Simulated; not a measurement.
# Sn_O (0) in a 36-atom cell of LaOF (R-3m)

Wanted: the geometry of Sn_O at charge 0 in LaOF (R-3m), and the states that it brings. We take a cell of 36 host atoms with 1 O taken out and 1 Sn put in.

Calculated with an electronic-structure code; plane-wave PAW DFT, LDA; relaxation and single points of a defect supercell.

## 1. Set-up

The cell holds 36 atoms: 12 La, 11 O, 12 F and 1 Sn. Cell: a = 7.954 Å, b = 11.931 Å, c = 6.997 Å, α = 73.5°, β = 73.5°, γ = 60.0°. It derives from LaOF (space group R-3m). Nearest the centre at fractional (0.689, 0.459, 0.868): Sn27 at 0.00 Å, La25 at 2.37 Å, La26 at 2.38 Å, La8 at 2.38 Å, La20 at 2.38 Å, F35 at 2.85 Å, F11 at 2.85 Å, F29 at 2.85 Å.

Known beforehand: the electronic dielectric constant, (3.81, 3.81, 3.51), and the static one, (13.95, 13.95, 12.34), computed on the host (DFPT, LDA).

The cell's shortest repeat is 7.0 Å.

## 2. Geometry, LDA

Each atom starts 0.08 Å or so off its site in a random direction. Forces are taken at the zone centre alone.

A first try with fixed occupations did not converge (80 cycles in all, 18 s). This run has a Fermi–Dirac width of 0.01 eV.

Contents of q0.relax_smeared/input.yaml:

```yaml
crystal:
  lattice:
    - [-3.97690847, 6.88820753, 0.0]
    - [-11.93072542, 0.0, 0.0]
    - [-1.98845424, 1.14803459, 6.60923433]
  atoms:
    - { symbol: La, position: [0.12882996, 0.08588664, 0.22702023] }
    - { symbol: La, position: [0.37117004, 0.24744669, 0.77297977] }
    - { symbol: O, position: [0.18861673, 0.12574449, 0.86829963] }
    - { symbol: O, position: [0.31138327, 0.20758885, 0.13170037] }
    - { symbol: F, position: [0.06463813, 0.04309209, 0.61217121] }
    - { symbol: F, position: [0.43536187, 0.29024125, 0.38782879] }
    - { symbol: La, position: [0.12882996, 0.41921997, 0.22702023] }
    - { symbol: La, position: [0.37117004, 0.58078003, 0.77297977] }
    - { symbol: O, position: [0.18861673, 0.45907782, 0.86829963] }
    - { symbol: O, position: [0.31138327, 0.54092218, 0.13170037] }
    - { symbol: F, position: [0.06463813, 0.37642542, 0.61217121] }
    - { symbol: F, position: [0.43536187, 0.62357458, 0.38782879] }
    - { symbol: La, position: [0.12882996, 0.75255331, 0.22702023] }
    - { symbol: La, position: [0.37117004, 0.91411336, 0.77297977] }
    - { symbol: O, position: [0.18861673, 0.79241115, 0.86829963] }
    - { symbol: O, position: [0.31138327, 0.87425551, 0.13170037] }
    - { symbol: F, position: [0.06463813, 0.70975875, 0.61217121] }
    - { symbol: F, position: [0.43536187, 0.95690791, 0.38782879] }
    - { symbol: La, position: [0.62882996, 0.08588664, 0.22702023] }
    - { symbol: La, position: [0.87117004, 0.24744669, 0.77297977] }
    - { symbol: O, position: [0.68861673, 0.12574449, 0.86829963] }
    - { symbol: O, position: [0.81138327, 0.20758885, 0.13170037] }
    - { symbol: F, position: [0.56463813, 0.04309209, 0.61217121] }
    - { symbol: F, position: [0.93536187, 0.29024125, 0.38782879] }
    - { symbol: La, position: [0.62882996, 0.41921997, 0.22702023] }
    - { symbol: La, position: [0.87117004, 0.58078003, 0.77297977] }
    - { symbol: Sn, position: [0.68861673, 0.45907782, 0.86829963] }
    - { symbol: O, position: [0.81138327, 0.54092218, 0.13170037] }
    - { symbol: F, position: [0.56463813, 0.37642542, 0.61217121] }
    - { symbol: F, position: [0.93536187, 0.62357458, 0.38782879] }
    - { symbol: La, position: [0.62882996, 0.75255331, 0.22702023] }
    - { symbol: La, position: [0.87117004, 0.91411336, 0.77297977] }
    - { symbol: O, position: [0.68861673, 0.79241115, 0.86829963] }
    - { symbol: O, position: [0.81138327, 0.87425551, 0.13170037] }
    - { symbol: F, position: [0.56463813, 0.70975875, 0.61217121] }
    - { symbol: F, position: [0.93536187, 0.95690791, 0.38782879] }
  host:
    repeats: [2, 3, 1]
    atoms:
      - { symbol: La, position: [0.25765992, 0.25765992, 0.22702023] }
      - { symbol: La, position: [0.74234008, 0.74234008, 0.77297977] }
      - { symbol: O, position: [0.37723346, 0.37723346, 0.86829963] }
      - { symbol: O, position: [0.62276654, 0.62276654, 0.13170037] }
      - { symbol: F, position: [0.12927626, 0.12927626, 0.61217121] }
      - { symbol: F, position: [0.87072374, 0.87072374, 0.38782879] }
basis:
  ecutwfc: 420
  xc_grid: 2
hamiltonian:
  xc: lda
kpoints:
  mp_grid: { grid: [1, 1, 1] }
scf:
  occupations: { method: fermi_dirac, width: 0.01 }
  max_iter: 80
output:
  forces: true
  charged_corrections:
    epsilon: [3.81, 3.81, 3.51]
    static_epsilon: [13.95, 13.95, 12.34]
    defect_position: [0.688649, 0.459099, 0.868105]
relax:
  f_tol: 0.02
  max_steps: 80
  random_displacement: { amplitude: 0.08, seed: 5092 }
checkpoint:
  write: "../q0.relax_smeared.run"
  compress: false
  write_wavefunctions: true
  write_every: 100000
```

Started as:

```
dft run input.yaml --threads 2 --pin off --max-ram 3768MiB --backend cpu --events-out ev --progress --plain --runs-dir out
```

Numbers of over 12 decimals in the logs are rounded to 6 here.

What it wrote:

```text
[... repeated set-up lines and file paths are left out, and long positions are rounded to six places ...]
Engine: dft, aarch64-unknown-linux-gnu
Pseudopotentials: kind: paw
Pseudopotential: La, paw, valence charge 11, recommended cutoff 420 eV (normal), La.paw
Pseudopotential: O, paw, valence charge 6, recommended cutoff 420 eV (normal), O.paw
Pseudopotential: F, paw, valence charge 7, recommended cutoff 420 eV (normal), F.paw
Pseudopotential: Sn, paw, valence charge 14, recommended cutoff 420 eV (normal), Sn.paw
Functional definition: SPW92
  exchange = slater_x
  correlation = pw_c
Crystal: 36 atoms, lattice volume = 543.156 Å³
Basis set: ecut = 420 eV, 10611 PW (Γ), exchange–correlation on 108×160×96 points (8 copies of the dense FFT grid, shifted against one another)
Bands: 184, of which v1, the nominal top of the filled ones, is band 148 counted from 1 (147 counted from 0)
Symmetry: 1 space group operations
k-points: 1
Non-local potential: La, projectors of the file, l = 0: 3, l = 1: 2, l = 2: 2, l = 3: 3
Non-local potential: O, projectors of the file, l = 0: 2, l = 1: 2, l = 2: 1
Non-local potential: F, projectors of the file, l = 0: 2, l = 1: 2, l = 2: 1
Non-local potential: Sn, projectors of the file, l = 0: 2, l = 1: 2, l = 2: 2, l = 3: 2
PAW form: soft (Blöchl's): semilocal exchange-correlation on the pseudo side does not see the compensation charge
PAW frozen core: La, regenerated for the run's functional, and the local potential with it (the file was generated under x = pbe(κ = 0.804, μ = 0.219515), c = pbe(β = 0.066725))
PAW frozen core: O, regenerated for the run's functional, and the local potential with it (the file was generated under x = pbe(κ = 0.804, μ = 0.219515), c = pbe(β = 0.066725))
PAW frozen core: F, regenerated for the run's functional, and the local potential with it (the file was generated under x = pbe(κ = 0.804, μ = 0.219515), c = pbe(β = 0.066725))
PAW frozen core: Sn, regenerated for the run's functional, and the local potential with it (the file was generated under x = pbe(κ = 0.804, μ = 0.219515), c = pbe(β = 0.066725))
PAW one-centre angular grid: La, 590 points (default); XC on 64 Gauss nodes
PAW one-centre angular grid: O, 110 points (default); XC on 64 Gauss nodes
PAW one-centre angular grid: F, 110 points (default); XC on 64 Gauss nodes
PAW one-centre angular grid: Sn, 590 points (default); XC on 64 Gauss nodes
Initial density: superposition of atomic densities (neutral atoms: chi_scale 0, normalization atom), corrected by the library's trained network
Initial wavefunctions: pseudopotential atomic-orbital guess
Functional: x = slater, c = lda
SCF iter   1: F=—  HF=-94487.022417 eV  |F-HF|=—  |Δ(HF+E_count)|=         —  Δρ=1.99e-2  dr2=2.35e0  ethr=1.77e-3  ⟨swp⟩=8.0  Hψ=811  notcnv=0  defer=8
preconditioner: auto → Resta (q_TF=auto, 2.466 Å⁻¹)  ε∞=4.7  [insulator: Δε(μ)=0.158 eV  Ē_g=13.588 eV  σ=0.010 eV  W_gap=1.00  n_scr=134 (ndim 8)  ℏωp=26.3 eV  f_vac=0.054  D(μ)=0.15/eV (n_scr^D=0)  ε∞_Penn≈4.7]
SCF iter   2: F=—  HF=-94486.521488 eV  |F-HF|=—  |Δ(HF+E_count)|=   5.01e-1  Δρ=8.96e-3  dr2=4.27e-1  ethr=7.95e-4  ⟨swp⟩=4.0  Hψ=298  notcnv=0  defer=29
SCF iter   3: F=—  HF=-94486.567449 eV  |F-HF|=—  |Δ(HF+E_count)|=   4.60e-2  Δρ=9.41e-3  dr2=7.66e-1  ethr=1.44e-4  ⟨swp⟩=4.0  Hψ=310  notcnv=0  defer=29
SCF iter   4: F=—  HF=-94486.479592 eV  |F-HF|=—  |Δ(HF+E_count)|=   8.79e-2  Δρ=5.45e-3  dr2=2.21e-1  ethr=1.44e-4  ⟨swp⟩=4.0  Hψ=293  notcnv=0  defer=29
SCF iter   5: F=—  HF=-94486.462442 eV  |F-HF|=—  |Δ(HF+E_count)|=   1.72e-2  Δρ=3.65e-3  dr2=1.04e-1  ethr=7.47e-5  ⟨swp⟩=2.0  Hψ=164  notcnv=0  defer=29
SCF iter   6: F=—  HF=-94486.457014 eV  |F-HF|=—  |Δ(HF+E_count)|=   5.43e-3  Δρ=8.82e-4  dr2=4.68e-3  ethr=3.52e-5  ⟨swp⟩=2.0  Hψ=214  notcnv=0  defer=29
SCF iter   7: F=—  HF=-94486.456588 eV  |F-HF|=—  |Δ(HF+E_count)|=   4.26e-4  Δρ=6.82e-4  dr2=3.56e-3  ethr=1.58e-6  ⟨swp⟩=2.0  Hψ=306  notcnv=0  defer=29
SCF iter   8: F=—  HF=-94486.456423 eV  |F-HF|=—  |Δ(HF+E_count)|=   1.65e-4  Δρ=5.07e-4  dr2=2.01e-3  ethr=1.20e-6  ⟨swp⟩=2.0  Hψ=156  notcnv=0  defer=29
SCF iter   9: F=—  HF=-94486.456407 eV  |F-HF|=—  |Δ(HF+E_count)|=   1.62e-5  Δρ=5.77e-4  dr2=3.10e-3  ethr=6.78e-7  ⟨swp⟩=2.0  Hψ=198  notcnv=0  defer=29
SCF iter  10: F=—  HF=-94486.456321 eV  |F-HF|=—  |Δ(HF+E_count)|=   8.59e-5  Δρ=4.60e-4  dr2=1.79e-3  ethr=6.78e-7  ⟨swp⟩=1.0  Hψ=155  notcnv=0  defer=29
SCF iter  11: F=—  HF=-94486.456289 eV  |F-HF|=—  |Δ(HF+E_count)|=   3.19e-5  Δρ=4.74e-4  dr2=2.10e-3  ethr=6.03e-7  ⟨swp⟩=1.0  Hψ=155  notcnv=0  defer=29
SCF iter  12: F=—  HF=-94486.456208 eV  |F-HF|=—  |Δ(HF+E_count)|=   8.12e-5  Δρ=2.29e-4  dr2=4.98e-4  ethr=6.03e-7  ⟨swp⟩=1.0  Hψ=155  notcnv=0  defer=29
SCF iter  13: F=—  HF=-94486.456184 eV  |F-HF|=—  |Δ(HF+E_count)|=   2.36e-5  Δρ=1.76e-4  dr2=3.00e-4  ethr=1.68e-7  ⟨swp⟩=2.0  Hψ=157  notcnv=0  defer=29
SCF iter  14: F=—  HF=-94486.456177 eV  |F-HF|=—  |Δ(HF+E_count)|=   7.60e-6  Δρ=1.48e-4  dr2=2.70e-4  ethr=1.01e-7  ⟨swp⟩=1.0  Hψ=155  notcnv=0  defer=29
SCF iter  15: F=—  HF=-94486.456156 eV  |F-HF|=—  |Δ(HF+E_count)|=   2.11e-5  Δρ=1.09e-4  dr2=1.47e-4  ethr=9.11e-8  ⟨swp⟩=2.0  Hψ=157  notcnv=0  defer=29
SCF iter  16: F=—  HF=-94486.456142 eV  |F-HF|=—  |Δ(HF+E_count)|=   1.38e-5  Δρ=8.54e-5  dr2=8.51e-5  ethr=4.96e-8  ⟨swp⟩=2.0  Hψ=158  notcnv=0  defer=29
SCF iter  17: F=—  HF=-94486.456137 eV  |F-HF|=—  |Δ(HF+E_count)|=   4.87e-6  Δρ=7.79e-5  dr2=7.46e-5  ethr=2.87e-8  ⟨swp⟩=2.0  Hψ=192  notcnv=0  defer=29
SCF iter  18: F=—  HF=-94486.456132 eV  |F-HF|=—  |Δ(HF+E_count)|=   4.47e-6  Δρ=6.52e-5  dr2=4.46e-5  ethr=2.52e-8  ⟨swp⟩=2.0  Hψ=157  notcnv=0  defer=29
SCF iter  19: F=—  HF=-94486.456131 eV  |F-HF|=—  |Δ(HF+E_count)|=   1.32e-6  Δρ=6.07e-5  dr2=3.91e-5  ethr=1.51e-8  ⟨swp⟩=1.0  Hψ=155  notcnv=0  defer=29
SCF iter  20: F=—  HF=-94486.456130 eV  |F-HF|=—  |Δ(HF+E_count)|=   1.57e-6  Δρ=6.03e-5  dr2=3.57e-5  ethr=1.32e-8  ⟨swp⟩=2.0  Hψ=158  notcnv=0  defer=29
SCF iter  21: F=—  HF=-94486.456129 eV  |F-HF|=—  |Δ(HF+E_count)|=   5.13e-7  Δρ=5.98e-5  dr2=3.19e-5  ethr=1.20e-8  ⟨swp⟩=1.0  Hψ=155  notcnv=0  defer=29
SCF iter  22: F=—  HF=-94486.456128 eV  |F-HF|=—  |Δ(HF+E_count)|=   1.21e-6  Δρ=4.44e-5  dr2=1.83e-5  ethr=1.08e-8  ⟨swp⟩=1.0  Hψ=155  notcnv=0  defer=29
SCF iter  23: F=—  HF=-94486.456128 eV  |F-HF|=—  |Δ(HF+E_count)|=   7.75e-8  Δρ=6.16e-5  dr2=3.66e-5  ethr=6.18e-9  ⟨swp⟩=2.0  Hψ=158  notcnv=0  defer=29
SCF iter  24: F=—  HF=-94486.456126 eV  |F-HF|=—  |Δ(HF+E_count)|=   1.39e-6  Δρ=4.06e-5  dr2=1.42e-5  ethr=6.18e-9  ⟨swp⟩=2.0  Hψ=157  notcnv=0  defer=29
[...]
relax step  24: F+E_penalty+E_count = -94493.97375378 eV  Δ(F+E_penalty+E_count) = -2.185e-2 eV  max|allowed force component| = 2.018e-1 eV/Å  Δτ_max = 0.0972 Å  (9 SCF iters, accepted)
relax step  25: F+E_penalty+E_count = -94493.97418597 eV  Δ(F+E_penalty+E_count) = -4.322e-4 eV  max|allowed force component| = 2.136e-1 eV/Å  Δτ_max = 0.0593 Å  (5 SCF iters, dr2 threshold 4.07e-5 eV, accepted)
relax step  26: F+E_penalty+E_count = -94493.98073200 eV  Δ(F+E_penalty+E_count) = -6.546e-3 eV  max|allowed force component| = 5.771e-2 eV/Å  Δτ_max = 0.0230 Å  (5 SCF iters, dr2 threshold 4.56e-5 eV, accepted)
relax step  27: F+E_penalty+E_count = -94493.98120378 eV  Δ(F+E_penalty+E_count) = -4.718e-4 eV  max|allowed force component| = 3.770e-2 eV/Å  Δτ_max = 0.0099 Å  (7 SCF iters, accepted)
SCF iter   1: F=—  HF=-94493.981828 eV  |F-HF|=—  |Δ(HF+E_count)|=         —  Δρ=3.90e-4  dr2=8.44e-4  ethr=3.73e-6  ⟨swp⟩=5.0  Hψ=446  notcnv=0  defer=29
SCF iter   2: F=—  HF=-94493.981587 eV  |F-HF|=—  |Δ(HF+E_count)|=   2.41e-4  Δρ=1.77e-4  dr2=1.52e-4  ethr=2.85e-7  ⟨swp⟩=2.0  Hψ=282  notcnv=0  defer=29
SCF iter   3: F=—  HF=-94493.981547 eV  |F-HF|=—  |Δ(HF+E_count)|=   4.01e-5  Δρ=7.60e-5  dr2=2.61e-5  ethr=5.12e-8  ⟨swp⟩=2.0  Hψ=287  notcnv=0  defer=29
SCF iter   4: F=—  HF=-94493.981567 eV  |F-HF|=—  |Δ(HF+E_count)|=   2.00e-5  Δρ=2.12e-5  dr2=1.47e-6  ethr=8.81e-9  ⟨swp⟩=2.0  Hψ=270  notcnv=0  defer=29
SCF iter   5: F=—  HF=-94493.981567 eV  |F-HF|=—  |Δ(HF+E_count)|=   3.16e-7  Δρ=5.28e-6  dr2=1.32e-7  ethr=4.95e-10  ⟨swp⟩=2.0  Hψ=291  notcnv=0  defer=29
SCF iter   6: F=-94493.981566 eV  HF=-94493.981566 eV  |F-HF|=3.59e-8  |Δ(HF+E_count)|=   1.74e-8  Δρ=3.32e-6  dr2=4.80e-8  ethr=3.38e-11  ⟨swp⟩=5.0  Hψ=630  notcnv=0
SCF 28 converged in 6 iterations: F = -94493.981566 eV  dr2 = 4.80e-8
relax step  28: F+E_penalty+E_count = -94493.98156646 eV  Δ(F+E_penalty+E_count) = -3.627e-4 eV  max|allowed force component| = 1.063e-2 eV/Å  Δτ_max = 0.0060 Å  (6 SCF iters, accepted)
NSCF: frozen V_eff on 1 k-points
the band table was solved once a step of the walk had ended and its energy, with any forces and stress, was formed, with the checks that follow a solve (980 applications of the Hamiltonian). They found nothing against the state; [...]
SCF converged after 6 iterations
Free energy (F): -94493.981566 eV
Harris-Foulkes:  -94493.981566 eV  (|F-HF|=3.59e-8)
Internal energy: -94493.981566 eV  (E = F + TS)
E sigma→0 (E₀):  -94493.981566 eV
Fermi energy:    12.168908 eV
--- Per-component energies (eV) ---
  E_band       = -341.841112
  E_kinetic    = 6941.011652
  E_local      = -14818.676801  (includes V_loc(G=0)·N_el)
  E_nonlocal   = 2637.449451
  E_hartree    = 5713.869023
  E_xc         = -3805.737481
  E_vxc        = -4147.258512  (∫ρ·V_xc dr)
  E_paw        = -70801.904022  (= ΣΔE_a)
  E_vpaw       = -2382.158981  (= ΣTr[D̂ρ^β])
  E_aug_tail   = 0.051665  (compensation charges beyond the density's cutoff)
  E_ewald      = -20366.767705
  E_core_change = 6.722651  (= ΣΔE_core)
  E_smearing   = -0.000000  (= −TS)
  E_closure    = -0.000000  (closes the sum)
  Σ components = -94493.981566   (vs F -94493.981566, Δ=0.00e0)
--- Forces (eV/Å), atoms counted from 1 ---
  atom   1  La     0.00286378     0.00328602    -0.00222104
  atom   2  La     0.00074529     0.00078388     0.00123010
  atom   3  O     -0.00535193     0.00132752     0.00071089
  atom   4  O     -0.00357358    -0.00001182     0.00301243
  atom   5  F      0.00114774     0.00065892    -0.00139599
  atom   6  F     -0.00026594     0.00049572     0.00140980
  atom   7  La    -0.00661186    -0.00170058     0.00216117
  atom   8  La    -0.00852606     0.00087444    -0.00072941
  atom   9  O      0.00408564     0.00066511    -0.00328630
  atom  10  O      0.00654482    -0.00077797    -0.00060653
  atom  11  F      0.00177425     0.00158534    -0.00032445
  atom  12  F      0.00234970     0.00683167     0.00194603
  atom  13  La    -0.00211112     0.00122896    -0.00258662
  atom  14  La    -0.00253876     0.00707283     0.00709721
  atom  15  O      0.00514569    -0.00284141     0.00524999
  atom  16  O     -0.00071125     0.00031483     0.00098265
  atom  17  F     -0.00076298     0.00036616     0.00205237
  atom  18  F     -0.00137450    -0.00006522     0.00054320
  atom  19  La     0.00325100     0.00053181    -0.00368207
  atom  20  La     0.00389102    -0.00255533    -0.00421891
  atom  21  O      0.00014133    -0.00371851    -0.00314640
  atom  22  O     -0.00348494    -0.00271953     0.00228869
  atom  23  F     -0.00132784    -0.00137376    -0.00272700
  atom  24  F     -0.00288206    -0.00127450    -0.00064123
  atom  25  La     0.00074639     0.00033421    -0.00230588
  atom  26  La     0.00449615    -0.00420791    -0.00535335
  atom  27  Sn     0.00832482     0.00201945     0.00443717
  atom  28  O     -0.00363323     0.00512060     0.00679403
  atom  29  F     -0.00462743    -0.00059002    -0.00101398
  atom  30  F     -0.00251768     0.00156903    -0.00196120
  atom  31  La    -0.00149100     0.00028533    -0.00094689
  atom  32  La     0.00004224     0.00042524     0.00560444
  atom  33  O      0.00488303    -0.00001427    -0.00407754
  atom  34  O      0.00082549    -0.00169754    -0.00110120
  atom  35  F      0.00073926    -0.01062897    -0.00312625
  atom  36  F     -0.00030810    -0.00154061    -0.00006896
  max |Σ_I F_I| component: 1.03e-4 eV/Å
--- Band table (eV) ---
  k-point 0: bands = ["-20.5421", "-20.3917", "-20.2909", "-20.2463", [... 176 left out ...] "14.6670", "14.6692", "14.6832", "14.7007"]
--- Relaxed structure (28 steps of the walk, 27 accepted, 0 SCFs on fresh bases) ---
  F+E_penalty+E_count = -94493.98156646 eV   max|allowed force component| = 1.063e-2 eV/Å
  atoms:
    - { symbol: La, position: [0.129128, 0.084330, 0.251454] }
    - { symbol: La, position: [0.360304, 0.249381, 0.770750] }
    - { symbol: O, position: [0.188248, 0.116632, 0.910795] }
    - { symbol: O, position: [0.307339, 0.213379, 0.124444] }
    - { symbol: F, position: [0.070326, 0.025303, 0.623420] }
    - { symbol: F, position: [0.435531, 0.304826, 0.393949] }
    - { symbol: La, position: [0.132789, 0.410063, 0.233906] }
    - { symbol: La, position: [0.331656, 0.602082, 0.779163] }
    - { symbol: O, position: [0.191999, 0.456950, 0.861236] }
    - { symbol: O, position: [0.319206, 0.540225, 0.119877] }
    - { symbol: F, position: [0.208843, 0.208057, 0.536107] }
    - { symbol: F, position: [0.406787, 0.628623, 0.391937] }
    - { symbol: La, position: [0.118816, 0.760177, 0.232530] }
    - { symbol: La, position: [0.368129, 0.920605, 0.791997] }
    - { symbol: O, position: [0.175213, 0.800700, 0.883733] }
    - { symbol: O, position: [0.309224, 0.873866, 0.151475] }
    - { symbol: F, position: [0.044258, 0.730831, 0.611754] }
    - { symbol: F, position: [0.431455, 0.961163, 0.396588] }
    - { symbol: La, position: [0.612158, 0.092500, 0.240574] }
    - { symbol: La, position: [0.903035, 0.209281, 0.790029] }
    - { symbol: O, position: [0.676175, 0.126753, 0.875282] }
    - { symbol: O, position: [0.790676, 0.221177, 0.127404] }
    - { symbol: F, position: [0.566943, 0.040857, 0.621246] }
    - { symbol: F, position: [0.918756, 0.284887, 0.377319] }
    - { symbol: La, position: [0.619968, 0.421206, 0.240781] }
    - { symbol: La, position: [0.870229, 0.604336, 0.796702] }
    - { symbol: Sn, position: [0.767408, 0.478885, 0.595129] }
    - { symbol: O, position: [0.814584, 0.551019, 0.120476] }
    - { symbol: F, position: [0.584028, 0.371680, 0.618706] }
    - { symbol: F, position: [0.949696, 0.628915, 0.393771] }
    - { symbol: La, position: [0.622139, 0.752132, 0.254336] }
    - { symbol: La, position: [0.854357, 0.922197, 0.790232] }
    - { symbol: O, position: [0.677520, 0.802505, 0.893148] }
    - { symbol: O, position: [0.796772, 0.882690, 0.148167] }
    - { symbol: F, position: [0.542329, 0.737469, 0.630699] }
    - { symbol: F, position: [0.923579, 0.967700, 0.390901] }
```

It took 2.2 min on 2 threads of Arm Neoverse V2, shared host; peak memory 0.67 GiB; 4.2 min of CPU time.

(Continued in part 2 of 2.)

[Logs are printed without paths, hosts, clocks, repeated set-up lines and the standing remarks that a program may print on its own settings, such as how far it seeks lower states.]

[Hosts, paths, dates, database ids (printed as entryN), source tags and the programs' standing remarks are cut or masked in the printed files.]

[A defect's name tells the site on which it was built; relaxed atoms can leave that site.]

[For some hosts the program warned that the k-mesh of the response run may be too coarse for force constants and the static dielectric constant; such warnings are not shown here.]
